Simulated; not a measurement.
# Where Sb_S puts its levels in the gap of FeAsS (P2_1/c), part 2 of 2

Charge states of Sb_S in FeAsS (P2_1/c), set against the band edges. Model: a cell of 24 host atoms with 1 S taken out and 1 Sb put in.

Place-levels on LDA runs: charge-transition levels and formation energies with image-charge correction and potential alignment at the atomic sites; PAW set soft_1.

So far. Step 6 (Levels against the band edges, LDA, cutoff 300): Under LDA the gap is 0.78 eV, (+1/0) -0.04 (outside the gap), (0/−1) 0.12 eV; the stage before (LDA) gave a gap of 0.24 eV and levels within 0.11 eV of these. Step 7 (Placing the levels, LDA, cutoff 520): Under LDA the gap is 0.79 eV, (+1/0) -0.04 (outside the gap), (0/−1) 0.12 eV; the stage before (LDA) gave a gap of 0.78 eV and levels within 0.00 eV of these.

## (8) Placing the levels, LDA, cutoff 600

The input, qm1.s3/input.yaml:

```yaml
crystal:
  checkpoint: "../qm1.relax.run"
  host: checkpoint
total_charge: -1
basis:
  ecutwfc: 600
  xc_grid: 2
hamiltonian:
  xc: lda
  pseudopotentials: { kind: paw, paw: { folder: soft_1 }, xc_functional: pbe }
kpoints:
  mp_grid: { grid: [2, 2, 2], shift: [0.5, 0.5, 0.5] }
scf:
  occupations: { method: fermi_dirac, width: 0.01 }
  max_iter: 60
output:
  forces: true
  eigenvalues: true
  charged_corrections:
    epsilon: [[21.97, 0.0, -0.06], [0.0, 24.24, 0.0], [-0.06, 0.0, 22.15]]
    static_epsilon: [[32.93, 0.0, -0.44], [0.0, 35.91, 0.0], [-0.44, 0.0, 34.34]]
    defect_position: [0.518712, 0.804266, 0.347379]
checkpoint:
  write: "../qm1.s3.run"
  compress: false
  write_wavefunctions: false
  write_every: 100000
```

The job ended after 45 s (4 threads of Arm Neoverse N1, shared host; peak memory 2 GiB; 2.9 min of CPU time).

The input, levels.s3.yaml:

```yaml
host:
  run: host.s3.run
  levels_from: { run: edges.s3.run }
states: [qm1.s3.run, q0_M1.s3.run, qp1.s3.run, qm1_M2.s3.run, qp1_M2.s3.run]
geometry_from:
  qm1.s3.run: qm1.relax.run
  q0_M1.s3.run: q0_M1.relax.run
  qp1.s3.run: qp1.relax.run
  qm1_M2.s3.run: qm1_M2.relax.run
  qp1_M2.s3.run: qp1_M2.relax.run
  host.s3.run: host.relax.run
```

Started as:

```bash
$ dft place-levels levels.s3.yaml -- --threads 4 --pin off --max-ram 15073MiB
```

Wall time 0.38 s (4 threads).

Under LDA the gap is 0.79 eV, (+1/0) -0.04 (outside the gap), (0/−1) 0.12 eV; the stage before (LDA) gave a gap of 0.79 eV and levels within 0.00 eV of these.

## (9) Placing the levels, LDA, cutoff 700

qm1.s4/input.yaml, as its differences from qm1.s3/input.yaml of step 8:

```diff
@@ -5,3 +5,3 @@
 basis:
-  ecutwfc: 600
+  ecutwfc: 700
   xc_grid: 2
@@ -23,3 +23,3 @@
 checkpoint:
-  write: "../qm1.s3.run"
+  write: "../qm1.s4.run"
   compress: false
```

Elapsed: 57 s, on 4 threads; peak memory 2.4 GiB; 3.7 min of CPU time.

The input, levels.s4.yaml:

```yaml
host:
  run: host.s4.run
  levels_from: { run: edges.s4.run }
states: [qm1.s4.run, q0_M1.s4.run, qp1.s4.run, qm1_M2.s4.run, qp1_M2.s4.run]
geometry_from:
  qm1.s4.run: qm1.relax.run
  q0_M1.s4.run: q0_M1.relax.run
  qp1.s4.run: qp1.relax.run
  qm1_M2.s4.run: qm1_M2.relax.run
  qp1_M2.s4.run: qp1_M2.relax.run
  host.s4.run: host.relax.run
```

Started as:

```bash
$ dft place-levels levels.s4.yaml -- --threads 4 --pin off --max-ram 15073MiB
```

It took 0.39 s on 4 threads.

Under LDA the gap is 0.79 eV, (+1/0) -0.04 (outside the gap), (0/−1) 0.12 eV; the stage before (LDA) gave a gap of 0.79 eV and levels within 0.00 eV of these.

## (10) Placing the levels, LDA, cutoff 800

qm1.s5/input.yaml, as its differences from qm1.s4/input.yaml of step 9:

```diff
@@ -5,3 +5,3 @@
 basis:
-  ecutwfc: 700
+  ecutwfc: 800
   xc_grid: 2
@@ -23,3 +23,3 @@
 checkpoint:
-  write: "../qm1.s4.run"
+  write: "../qm1.s5.run"
   compress: false
```

It took 66 s on 4 threads; peak memory 2.9 GiB; 4.3 min of CPU time.

The input, levels.s5.yaml:

```yaml
host:
  run: host.s5.run
  levels_from: { run: edges.s5.run }
states: [qm1.s5.run, q0_M1.s5.run, qp1.s5.run, qm1_M2.s5.run, qp1_M2.s5.run]
geometry_from:
  qm1.s5.run: qm1.relax.run
  q0_M1.s5.run: q0_M1.relax.run
  qp1.s5.run: qp1.relax.run
  qm1_M2.s5.run: qm1_M2.relax.run
  qp1_M2.s5.run: qp1_M2.relax.run
  host.s5.run: host.relax.run
```

Started as:

```bash
$ dft place-levels levels.s5.yaml -- --threads 4 --pin off --max-ram 15073MiB
```

The job ended after 0.4 s (4 threads).

Under LDA the gap is 0.79 eV, (+1/0) -0.04 (outside the gap), (0/−1) 0.12 eV; the stage before (LDA) gave a gap of 0.79 eV and levels within 0.00 eV of these.

## (11) Cost and result

Levels between neighbouring charges, in eV above each run's own valence top:

```
                         gap (eV)  (+1/0)  (0/−1)  CPU time a state at this stage (restarts are quicker than cold starts)
LDA, 2×2×2 shifted mesh      0.79   -0.04    0.12                                                                 4.6 min
          cutoff 200 eV      0.24    0.00    0.01                                                                    98 s
          cutoff 300 eV      0.78   -0.04    0.12                                                                 2.8 min
          cutoff 520 eV      0.79   -0.04    0.12                                                                 5.6 min
          cutoff 600 eV      0.79   -0.04    0.12                                                                 6.9 min
          cutoff 700 eV      0.79   -0.04    0.12                                                                 8.4 min
          cutoff 800 eV      0.79   -0.04    0.12                                                                  10 min
```

Cost of the single points in the series (mean over the states), on Arm Neoverse N1, shared host:

```
      setting  threads  wall time  peak memory (GiB)  SCF cycles  plane waves
cutoff 200 eV        4       26 s               0.83          14         2079
cutoff 300 eV        4       43 s                1.1          16         3807
cutoff 520 eV        4       88 s                2.0          16         8729
cutoff 600 eV        4    1.8 min                2.4          16        10897
cutoff 700 eV        4    2.2 min                2.9          16        13645
cutoff 800 eV        4    2.7 min                3.3          15        16743
```

## (12) Results

```yaml
gap_of_the_host: 0.79 eV (LDA)
level_plus_1_over_0: 0.04 eV below the valence top
level_0_minus_1: 0.12 eV above the valence top
lowest_of_the_charges_placed_just_above_the_valence_top_0p02_ev: 0
lowest_of_the_charges_placed_just_below_the_conduction_bottom_0p02_ev: −1
lowest_formation_energy_at_mid_gap_of_the_charges_run_elemental_references: 2.57 eV
```

Of the charges placed (−1, 0 and +1), the lowest changes at 0.12 eV (0/−1) above the valence top, in a gap of 0.79 eV. (0/−1) lies nearer to a band edge than the share of the finite-size correction in it (0.59 eV), and that correction holds for a localised charge alone. (+1/0) and (0/−1) lie 0.04 and 0.12 eV from a band edge, less than the doubt on such levels. Charges below −1 were not placed, so these runs say nothing of levels that involve them. States placed: +1 at 2 μB and 0 μB; 0 at 1 μB; −1 at 0 μB and 2 μB. Other spin states or structures, where not listed, weren't placed. Against the last setting (cutoff 800 eV) the levels differ by up to 0.11 eV at cutoff 200 eV, 0.01 eV at cutoff 300 eV, 0.00 eV at cutoff 520 eV, 0.00 eV at cutoff 600 eV, 0.00 eV at cutoff 700 eV; coarse members of the series are not the defect's levels. Sb is taken at its element; compounds, which aren't counted here, bound the chemical potentials and would shift these formation energies. Going from one point at (¼, ¼, ¼) to a 2×2×2 shifted mesh moves the levels that carry no band-filling term by up to 0.05 eV and formation energies against the elements by up to 0.03 eV. The program doubts the alignment of potentials for at least one state, a sign that the cell is small. Limits: the images are only 6.3 Å apart; LDA makes the gap too small and tends to spread out bound carriers; spin–orbit coupling, which can matter with heavy atoms, is left out; force components of up to 0.79 eV/Å remain in a run at the final settings.

[Logs are printed without paths, hosts, clocks, repeated set-up lines and the standing remarks that a program may print on its own settings, such as how far it seeks lower states.]

[Hosts, paths, dates, database ids (printed as entryN), source tags and the programs' standing remarks are cut or masked in the printed files.]

[Where a table of states has a column of steps, it counts the stored structures, which are thinned; the runs took as many ionic steps or more.]

[A defect's name tells the site on which it was built; relaxed atoms can leave that site.]

[For some hosts the program warned that the k-mesh of the response run may be too coarse for force constants and the static dielectric constant; such warnings are not shown here.]
